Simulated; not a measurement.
# Charge state +1 of Ag_Si in SiO2 (P3_121), part 2 of 2

One charge state (+1) of a substitutional impurity in SiO2 (P3_121), run in a cell of 72 host atoms with 1 Si taken out and 1 Ag put in.

Plane-wave PAW DFT, r2SCAN; relaxation and single points of a defect supercell at fixed charge in a uniform background.

So far. Step 2 (Geometry, r2SCAN): After 100 cycles the residual stands at 0.0037, against 0.54 at cycle 51 and a least value of 4.5e-5. The cap of 100 cycles in the input ended the loop.

## Step 3: Geometry

Level of this step: plane-wave PAW DFT, r2SCAN; relaxation of all atoms of a defect supercell at fixed charge in a uniform background; PAW set soft_1.

Each atom starts 0.05 Å or so off its site in a random direction: a symmetric start keeps its symmetry, and would miss off-centre moves and Jahn–Teller distortions. Forces are taken at one point at (¼, ¼, ¼). The cell holds 1 electron fewer than the neutral one, with a uniform background that keeps it neutral on the whole.

Run again with a Fermi–Dirac width of 0.01 eV in place of fixed occupations.

qp1.relax_smeared/input.yaml reads:

```yaml
crystal:
  lattice:
    - [4.92110207, 0.0, 0.0]
    - [-2.46055103, 4.2617994, 0.0]
    - [0.0, 0.0, 5.41653476]
  atoms:
    - { symbol: Si, position: [0.53102872, 0.53102872, 0.0] }
    - { symbol: Si, position: [0.0, 0.46897128, 0.66666667] }
    - { symbol: Si, position: [0.46897128, 0.0, 0.33333333] }
    - { symbol: O, position: [0.26903805, 0.413213, 0.78458424] }
    - { symbol: O, position: [0.586787, 0.85582505, 0.11791757] }
    - { symbol: O, position: [0.14417495, 0.73096195, 0.4512509] }
    - { symbol: O, position: [0.413213, 0.26903805, 0.21541576] }
    - { symbol: O, position: [0.73096195, 0.14417495, 0.5487491] }
    - { symbol: O, position: [0.85582505, 0.586787, 0.88208243] }
  supercell: [2, 2, 2]
  defects: [{ substitution: { at: 9, symbol: Ag } }]
total_charge: 1
basis:
  ecutwfc: 500
  xc_grid: 2
hamiltonian:
  xc: r2scan
  pseudopotentials: { kind: paw, paw: { folder: soft_1 } }
kpoints:
  mp_grid: { grid: [1, 1, 1], shift: [0.25, 0.25, 0.25] }
scf:
  occupations: { method: fermi_dirac, width: 0.01 }
  max_iter: 100
output:
  forces: true
  charged_corrections: { epsilon: [2.49, 2.49, 2.52], static_epsilon: [4.64, 4.64, 4.86] }
relax:
  f_tol: 0.02
  max_steps: 80
  random_displacement: { amplitude: 0.05, seed: 4182 }
checkpoint:
  write: "../qp1.relax_smeared.run"
  compress: false
  write_wavefunctions: true
  write_every: 100000
```

Started as:

```
$ dft run input.yaml --threads 4 --pin off --max-ram 15073MiB --backend cpu --events-out ev --progress --plain --runs-dir out
```

Numbers of over 12 decimals in the logs are rounded to 6 here.

What it wrote:

```text
[...]
Crystal: 72 atoms, lattice volume = 908.797 Å³
Basis set: ecut = 500 eV, 23025 PW (Γ), exchange–correlation on 144×144×160 points (8 copies of the dense FFT grid, shifted against one another)
Bands: 271, of which v1, the nominal top of the filled ones, is band 199 counted from 1 (198 counted from 0)
Symmetry: 1 space group operations
k-points: 1
[...]
SCF iter   1: F=—  HF=-49695.055488 eV  |F-HF|=—  |Δ(HF+E_count)|=         —  Δρ=1.32e-1  dr2=1.44e2  dr2_τ=1.64e1  ethr=3.10e-3  ⟨swp⟩=6.0  Hψ=1198  notcnv=0  defer=31
[...]
SCF iter  16: F=-49664.628694 eV  HF=-49664.628694 eV  |F-HF|=8.64e-7  |Δ(HF+E_count)|=   2.49e-7  Δρ=2.05e-5  dr2=1.80e-6  dr2_τ=2.03e-7  ethr=2.51e-9  ⟨swp⟩=4.0  Hψ=801  notcnv=0
SCF 1 converged in 16 iterations: F = -49664.628694 eV  dr2 = 1.80e-6
[...]
relax step   1: F+E_penalty+E_count = -49664.62869361 eV  Δ(F+E_penalty+E_count) = +0.000e0 eV  max|allowed force component| = 1.416e1 eV/Å  Δτ_max = 0.0000 Å  (16 SCF iters, dr2 threshold 1.00e-5 eV, accepted)
[... the SCF cycles and remarks between the steps are left out from here to the last step ...]
relax step   2: F+E_penalty+E_count = -49672.90261700 eV  Δ(F+E_penalty+E_count) = -8.274e0 eV  max|allowed force component| = 4.524e0 eV/Å  Δτ_max = 0.1908 Å  (17 SCF iters, dr2 threshold 1.00e-4 eV, accepted)
relax step   3: F+E_penalty+E_count = -49675.22012397 eV  Δ(F+E_penalty+E_count) = -2.318e0 eV  max|allowed force component| = 2.572e0 eV/Å  Δτ_max = 0.2000 Å  (10 SCF iters, dr2 threshold 1.00e-4 eV, accepted)
relax step   4: F+E_penalty+E_count = -49676.15937555 eV  Δ(F+E_penalty+E_count) = -9.393e-1 eV  max|allowed force component| = 7.013e-1 eV/Å  Δτ_max = 0.1946 Å  (9 SCF iters, dr2 threshold 1.00e-4 eV, accepted)
relax step   5: F+E_penalty+E_count = -49676.38216318 eV  Δ(F+E_penalty+E_count) = -2.228e-1 eV  max|allowed force component| = 4.520e-1 eV/Å  Δτ_max = 0.2000 Å  (10 SCF iters, dr2 threshold 3.66e-5 eV, accepted)
relax step   6: F+E_penalty+E_count = -49676.41248309 eV  Δ(F+E_penalty+E_count) = -3.032e-2 eV  max|allowed force component| = 5.319e-1 eV/Å  Δτ_max = 0.2000 Å  (11 SCF iters, dr2 threshold 1.52e-5 eV, accepted)
relax step   7: F+E_penalty+E_count = -49676.40263414 eV  Δ(F+E_penalty+E_count) = +9.849e-3 eV  max|allowed force component| = 1.017e0 eV/Å  Δτ_max = 0.1067 Å  (9 SCF iters, dr2 threshold 1.00e-4 eV, rejected (line search))
relax step   8: F+E_penalty+E_count = -49676.47596449 eV  Δ(F+E_penalty+E_count) = -6.348e-2 eV  max|allowed force component| = 1.519e-1 eV/Å  Δτ_max = 0.0513 Å  (14 SCF iters, accepted)
relax step   9: F+E_penalty+E_count = -49676.49965107 eV  Δ(F+E_penalty+E_count) = -2.369e-2 eV  max|allowed force component| = 8.042e-2 eV/Å  Δτ_max = 0.1000 Å  (11 SCF iters, dr2 threshold 1.88e-6 eV, accepted)
relax step  10: F+E_penalty+E_count = -49676.50748778 eV  Δ(F+E_penalty+E_count) = -7.837e-3 eV  max|allowed force component| = 5.722e-2 eV/Å  Δτ_max = 0.0673 Å  (11 SCF iters, dr2 threshold 5.27e-7 eV, accepted)
relax step  11: F+E_penalty+E_count = -49676.50456543 eV  Δ(F+E_penalty+E_count) = +2.922e-3 eV  max|allowed force component| = 1.491e-1 eV/Å  Δτ_max = 0.0333 Å  (12 SCF iters, dr2 threshold 9.18e-7 eV, rejected (line search))
relax step  12: F+E_penalty+E_count = -49676.50903759 eV  Δ(F+E_penalty+E_count) = -1.550e-3 eV  max|allowed force component| = 3.392e-2 eV/Å  Δτ_max = 0.0166 Å  (12 SCF iters, accepted)
relax step  13: F+E_penalty+E_count = -49676.50901630 eV  Δ(F+E_penalty+E_count) = +2.129e-5 eV  max|allowed force component| = 2.180e-2 eV/Å  Δτ_max = 0.0142 Å  (10 SCF iters, dr2 threshold 4.05e-7 eV, rejected (line search))
SCF iter   1: F=—  HF=-49676.499936 eV  |F-HF|=—  |Δ(HF+E_count)|=         —  Δρ=8.75e-4  dr2=3.91e-3  dr2_τ=3.45e-2  ethr=7.10e-6  ⟨swp⟩=6.0  Hψ=760  notcnv=0  defer=66
[...]
SCF iter  11: F=-49676.509309 eV  HF=-49676.509309 eV  |F-HF|=5.06e-9  |Δ(HF+E_count)|=   6.28e-8  Δρ=1.62e-6  dr2=2.07e-8  dr2_τ=1.86e-9  ethr=2.51e-11  ⟨swp⟩=4.0  Hψ=813  notcnv=0
SCF 14 converged in 11 iterations: F = -49676.509309 eV  dr2 = 2.07e-8
relax step  14: F+E_penalty+E_count = -49676.50930885 eV  Δ(F+E_penalty+E_count) = -2.713e-4 eV  max|allowed force component| = 1.663e-2 eV/Å  Δτ_max = 0.0069 Å  (11 SCF iters, accepted)
NSCF: frozen V_eff on 1 k-points
the band table was solved once a step of the walk had ended and its energy, with any forces and stress, was formed, with the checks that follow a solve (1285 applications of the Hamiltonian). They found nothing against the state; [...]
iter 1 solved again at ethr=5.19e-12 eV; its pass at ethr=3.10e-3 eV (dr2=2.07e-8 eV) is discarded
[...]
SCF iter   2: F=-49676.509309 eV  HF=-49676.509309 eV  |F-HF|=1.27e-8  |Δ(HF+E_count)|=   9.23e-9  Δρ=1.46e-6  dr2=2.50e-8  dr2_τ=1.36e-9  ethr=5.19e-12  ⟨swp⟩=4.0  Hψ=770  notcnv=0
SCF 15 converged in 2 iterations: F = -49676.509309 eV  dr2 = 2.50e-8
[...]
SCF converged after 2 iterations
Free energy (F): -49676.509309 eV
[...]
Internal energy: -49676.509305 eV  (E = F + TS)
E sigma→0 (E₀):  -49676.509307 eV
Entropy (-TS):   -0.000003 eV (-0.000 meV/atom)
Fermi energy:    2.347642 eV
[...]
--- Forces (eV/Å), atoms counted from 1 ---
  atom   1  Si    -0.00006462    -0.00120805    -0.00082286
  atom   2  Si    -0.00414301     0.00578463    -0.00571977
  [... 1 atom left out ...]
  atom   4  O     -0.01050768    -0.00401270    -0.01524731
  [... 4 atoms left out ...]
  atom   9  O     -0.00827400     0.00425239     0.00596846
  atom  10  Ag     0.00718200     0.01413862     0.00265060
  [... 1 atom left out ...]
  atom  12  Si     0.00670372    -0.00221331     0.00589651
  [... 1 atom left out ...]
  atom  14  O      0.00600352    -0.00304478    -0.00533304
  [... 1 atom left out ...]
  atom  16  O      0.00188033    -0.01219263     0.01672631
  [... 13 atoms left out ...]
  atom  30  Si     0.00537564     0.00234581    -0.00645077
  [... 1 atom left out ...]
  atom  32  O     -0.00109309     0.00016873     0.00006092
  [... 5 atoms left out ...]
  atom  38  Si     0.00011295     0.00360698     0.00294245
  [... 34 atoms left out ...]
  max |Σ_I F_I| component: 1.21e-3 eV/Å
--- Charged-cell corrections in eV (Makov–Payne, q = +1.000 e, ε = [4.640, 4.640, 4.860]) ---
  F (periodic)     = -49676.509309  (uncorrected; the corrections below are reported, never added to it)
  E_corr1          = +0.447975  (monopole, q²α_M/2ε̄L, of the cell on which ε is isotropic)
  F Makov-Payne    = -49676.061334  (F + E_corr1; no measured alignment; for a localised charge, not one spread in a band: unchecked)
  no potential alignment in this run, which stands beside a crystal: run the host's input off dft write-host-input, and read the two finished runs by dft place-levels (neither reads a slab, a wire or a sheet, whose cell leaves a vacuum)
--- Band table (eV) ---
[...]
--- Relaxed structure (14 steps of the walk, 11 accepted, 0 SCFs on fresh bases) ---
  F+E_penalty+E_count = -49676.50930885 eV   max|allowed force component| = 1.663e-2 eV/Å
  atoms:
    - { symbol: Si, position: [0.274568, 0.274926, 0.000584] }
    - { symbol: Si, position: [0.008059, 0.231869, 0.322790] }
    [... 1 atom left out ...]
    - { symbol: O, position: [0.168693, 0.219194, 0.346403] }
    [... 4 atoms left out ...]
    - { symbol: O, position: [0.458944, 0.258586, 0.450024] }
    - { symbol: Ag, position: [0.287840, 0.287576, 0.500736] }
    [... 1 atom left out ...]
    - { symbol: Si, position: [0.231257, 0.008103, 0.678726] }
    [... 1 atom left out ...]
    - { symbol: O, position: [0.256771, 0.457933, 0.550409] }
    [... 1 atom left out ...]
    - { symbol: O, position: [0.219372, 0.169323, 0.655260] }
    [... 13 atoms left out ...]
    - { symbol: Si, position: [0.214180, 0.516702, 0.677856] }
    [... 1 atom left out ...]
    - { symbol: O, position: [0.278382, 0.945595, 0.557017] }
    [... 5 atoms left out ...]
    - { symbol: Si, position: [0.516746, 0.214318, 0.322855] }
    [... 34 atoms left out ...]
```

Run time: 8.3 min. Hardware: 4 threads of Intel Xeon Platinum 8259CL at 2.50GHz (Skylake/Cascade Lake), shared host; peak memory 2.3 GiB.

Step by step:

| step | energy less that of the first step (eV) | largest force component (eV/Å) |
| --- | --- | --- |
| 1 | 0.0000 | 14.1558 |
| 2 | -8.2739 | 4.5245 |
| 3 | -10.5914 | 2.5723 |
| 4 | -11.5307 | 0.7013 |
| 5 | -11.7535 | 0.4520 |
| 6 | -11.7838 | 0.5319 |
| 7 | -11.7739 | 1.0166 |
| 8 | -11.8473 | 0.1519 |
| 9 | -11.8710 | 0.0804 |
| 10 | -11.8788 | 0.0572 |
| 11 | -11.8759 | 0.1491 |
| 12 | -11.8803 | 0.0339 |
| 13 | -11.8803 | 0.0218 |
| 14 | -11.8806 | 0.0166 |

Relaxation steps 7, 11, 13 were tried and not accepted.

The atoms that moved most (Å, from the sites as typed, ahead of the random displacement, the mean shift of all atoms taken out):

| atom | dx | dy | dz | length |
| --- | --- | --- | --- | --- |
| O16 | -0.044 | 0.294 | 0.509 | 0.589 |
| O4 | 0.276 | 0.104 | -0.503 | 0.583 |
| O14 | -0.507 | 0.253 | -0.099 | 0.575 |
| O9 | 0.478 | -0.300 | 0.091 | 0.571 |
| O40 | 0.308 | -0.081 | -0.170 | 0.361 |
| O34 | -0.218 | 0.226 | 0.167 | 0.355 |
| Si38 | 0.265 | -0.175 | -0.120 | 0.340 |
| Si30 | -0.281 | 0.139 | 0.115 | 0.334 |

The largest force component ends at 0.0166 eV/Å, within the tolerance of 0.02 eV/Å. The energy fell by 11.88 eV, counted from the randomly displaced start.

Neighbours of Ag10 at the end:

| atom | distance (Å) |
| --- | --- |
| O9 | 1.923 |
| O14 | 1.925 |
| O16 | 1.956 |
| O4 | 1.958 |
| Si12 | 3.172 |
| Si2 | 3.176 |
| Si30 | 3.306 |
| Si38 | 3.307 |

## Step 4: Levels and charges at this geometry

Defect states can disperse in a cell of this size, so the energy is taken again at a 2×2×2 shifted mesh, on the relaxed structure. This run also reports how far each state near the gap is spread.

The sampling is now a 2×2×2 shifted mesh.

qp1.point/input.yaml reads:

```yaml
crystal:
  checkpoint: "../qp1.relax_smeared.run"
  host: checkpoint
total_charge: 1
basis:
  ecutwfc: 500
  xc_grid: 2
hamiltonian:
  xc: r2scan
  pseudopotentials: { kind: paw, paw: { folder: soft_1 } }
kpoints:
  mp_grid: { grid: [2, 2, 2], shift: [0.5, 0.5, 0.5] }
scf:
  occupations: { method: fermi_dirac, width: 0.01 }
  max_iter: 100
output:
  forces: true
  eigenvalues: true
  charged_corrections:
    epsilon: [2.49, 2.49, 2.52]
    static_epsilon: [4.64, 4.64, 4.86]
    defect_position: [0.265514, 0.265514, 0.5]
  eigenstates: { localisation: true }
  populations: true
checkpoint:
  read: "../qp1.relax_smeared.run"
  write: "../qp1.point.run"
  compress: false
  write_wavefunctions: false
  write_every: 100000
```

What it wrote:

```text
[...]
crystal.checkpoint: the structure is that of <dir>, a `relax` run, at its step 14: its result, under r2scan at a charge of 1 e; 72 atoms read, 0 with a starting moment; crystal.structure_sha256 for this input is
[...]
Crystal: 72 atoms, lattice volume = 908.797 Å³
Basis set: ecut = 500 eV, 23025 PW (Γ), exchange–correlation on 144×144×160 points (8 copies of the dense FFT grid, shifted against one another)
Bands: 271, of which v1, the nominal top of the filled ones, is band 199 counted from 1 (198 counted from 0)
Symmetry: 1 space group operations
[...]
k-points: 4 of 8 (time reversal used)
[...]
Stability of the state it starts from, as read at its close in the unpolarized treatment: not read negative (Ritz values of 1 − χ₀K, real part plus size of imaginary part, from 0.98 to 1.0, by its mixing steps under no symmetry)
[...]
SCF iter   9: F=-49676.495362 eV  HF=-49676.495362 eV  |F-HF|=9.73e-9  |Δ(HF+E_count)|=   1.47e-7  Δρ=3.32e-6  dr2=9.17e-8  dr2_τ=1.05e-8  ethr=2.51e-11  ⟨swp⟩=7.2  Hψ=5045  notcnv=0
SCF 1 converged in 9 iterations: F = -49676.495362 eV  dr2 = 9.17e-8
[...]
SCF converged after 9 iterations
Free energy (F): -49676.495362 eV
[...]
Internal energy: -49676.495351 eV  (E = F + TS)
E sigma→0 (E₀):  -49676.495356 eV
Entropy (-TS):   -0.000011 eV (-0.000 meV/atom)
Fermi energy:    2.364975 eV
[...]
--- Forces (eV/Å), atoms counted from 1 ---
  atom   1  Si    -0.01406671     0.00288307    -0.00522803
  atom   2  Si    -0.01491128     0.00708513     0.00201338
  [... 1 atom left out ...]
  atom   4  O      0.00511445    -0.00308910    -0.00397708
  [... 4 atoms left out ...]
  atom   9  O     -0.00624530    -0.00879338     0.00312721
  atom  10  Ag    -0.00556815     0.01800604    -0.00744991
  [... 1 atom left out ...]
  atom  12  Si     0.00343804     0.00659264     0.00711194
  [... 1 atom left out ...]
  atom  14  O      0.00577588     0.00071878     0.00288316
  [... 1 atom left out ...]
  atom  16  O     -0.00499708    -0.02564105     0.00929205
  [... 15 atoms left out ...]
  atom  32  O     -0.00017417     0.00201298    -0.00565340
  [... 5 atoms left out ...]
  atom  38  Si    -0.00014661     0.02755043     0.00646500
  [... 6 atoms left out ...]
  atom  45  O     -0.00581003    -0.00440491    -0.00030826
  [... 27 atoms left out ...]
  max |Σ_I F_I| component: 1.26e-3 eV/Å
[...]
F Makov-Payne    = n/a  (the rows are of the electrons' constant alone; dft place-levels tells what screens the charge)
[...]
--- Band table (eV) ---
[...]
[... further k-points left out ...]
--- Löwdin populations: 72 sites ---
  site symbol       q [e]
     0     Si      2.1904
     1     Si      2.2198
  [... 1 atom left out ...]
     3      O      6.6557
  [... 4 atoms left out ...]
     8      O      6.6881
     9     Ag     17.3808
  [... 1 atom left out ...]
    11     Si      2.2200
  [... 1 atom left out ...]
    13      O      6.6888
  [... 1 atom left out ...]
    15      O      6.6549
  [... 15 atoms left out ...]
    31      O      6.7734
  [... 5 atoms left out ...]
    37     Si      2.2066
  [... 6 atoms left out ...]
    44      O      6.7730
  [... 27 atoms left out ...]
  spilling = 0.012948 (of n_electrons = 398.000000)
```

The job ended after 1.9 min (4 threads; peak memory 5.7 GiB).

Under r2SCAN at a 2×2×2 shifted mesh the largest force component on this structure is 0.03 eV/Å.

States next to the filling edge at the first k-point, on the run's own zero (eigenstates.tsv). The participation number counts the atoms that a state is spread over, of 72; bands count from 0.

| spin | band | energy (eV) | occupation | participation | largest share on | share |
| --- | --- | --- | --- | --- | --- | --- |
| both | 193 | 2.093 | 2.00 | 35.7 | O23 | 0.06 |
| both | 194 | 2.111 | 2.00 | 33.0 | O9 | 0.07 |
| both | 195 | 2.120 | 2.00 | 32.5 | O68 | 0.08 |
| both | 196 | 2.175 | 2.00 | 29.2 | O70 | 0.08 |
| both | 197 | 2.209 | 2.00 | 24.1 | O9 | 0.10 |
| both | 198 | 2.227 | 2.00 | 36.0 | O14 | 0.07 |
| both | 199 | 2.472 | 0.00 | 8.8 | Ag10 | 0.20 |
| both | 200 | 3.313 | 0.00 | 5.4 | Ag10 | 0.33 |
| both | 201 | 9.479 | 0.00 | 42.1 | Ag10 | 0.08 |
| both | 202 | 10.108 | 0.00 | 37.4 | Ag10 | 0.09 |
| both | 203 | 10.360 | 0.00 | 54.8 | O40 | 0.03 |

Under r2SCAN at the first k-point of a 2×2×2 shifted mesh, the highest filled state is spread over 36 of 72 atoms, and the lowest empty one, 0.24 eV above it, is spread over 9 of 72 atoms.

Löwdin populations of the atoms near the centre, and their excess over far atoms of the same element, which can also hold differences between inequivalent host sites (the log counts sites from 0):

| atom | distance from the centre (Å) | electrons | excess |
| --- | --- | --- | --- |
| Ag10 | 0.22 | 17.381 | - |
| O4 | 1.86 | 6.656 | -0.128 |
| O16 | 1.87 | 6.655 | -0.128 |
| O9 | 2.01 | 6.688 | -0.095 |
| O14 | 2.01 | 6.689 | -0.095 |
| Si2 | 3.06 | 2.220 | 0.027 |
| Si12 | 3.07 | 2.220 | 0.027 |
| O32 | 3.27 | 6.773 | -0.010 |

From the caveats of place-levels on the r2SCAN run of this state at a 2×2×2 shifted mesh, each cut to its opening words:

- charge +1: its displacements don't fall off away from the defect: farther atoms stand 0.087 Å off the host's places

## Step 5: Outcome

* charge: +1
* total moment: none, the run has no spin polarisation
* energy over the lowest state of this charge, uncorrected: 0.36 eV
* energy gained in the first finished relaxation of this state as set up: 11.88 eV, from the randomly displaced start
* largest displacement from the ideal sites: 0.59 Å
* neighbours of Ag10: O 1.92, O 1.93, O 1.96, O 1.96, Si 3.17, Si 3.18 Å
* correction by place-levels, image charge and alignment (r2SCAN): 0.54 eV
* move of Ag10 off its site: 0.22 Å
* highest filled state at the first k-point: spread over 36 of 72 atoms
* lowest empty state at the first k-point: 0.24 eV above it, spread over 9 of 72 atoms

**Reading.** At charge +1 the cell relaxes by 11.88 eV from its start (a figure that depends in part on that start) in its first finished relaxation; after the last one (r2SCAN) atoms stand up to 0.59 Å from the ideal sites; at the first k-point the highest filled state is spread over 36 of 72 atoms and the lowest empty one lies 0.24 eV above it. place-levels (r2SCAN) holds charge +1 at 2 μB (lowest) and 0 μB (0.36 eV over the lowest), and puts (+1/0) at 0.04 eV above the valence top, with a gap of 6.60 eV. Another run of this charge, with another spin or start, lies 0.36 eV lower under r2SCAN at a 2×2×2 shifted mesh, so this is not the ground state. The energy fell by 11.881 eV from the randomly displaced start; against the sites as typed, O16 ends farthest off, by 0.59 Å, once the mean shift is taken out. Fixed occupations did not converge here, and a width of 0.01 eV did. Keep in mind: r2SCAN makes the gap too small and tends to spread out bound carriers; spin–orbit coupling, which can matter with heavy atoms, is left out.

[Logs are printed without paths, hosts, clocks, repeated set-up lines and the standing remarks that a program may print on its own settings, such as how far it seeks lower states.]

[Hosts, paths, dates, database ids (printed as entryN), source tags and the programs' standing remarks are cut or masked in the printed files.]

[A defect's name tells the site on which it was built; relaxed atoms can leave that site.]

[For some hosts the program warned that the k-mesh of the response run may be too coarse for force constants and the static dielectric constant; such warnings are not shown here.]
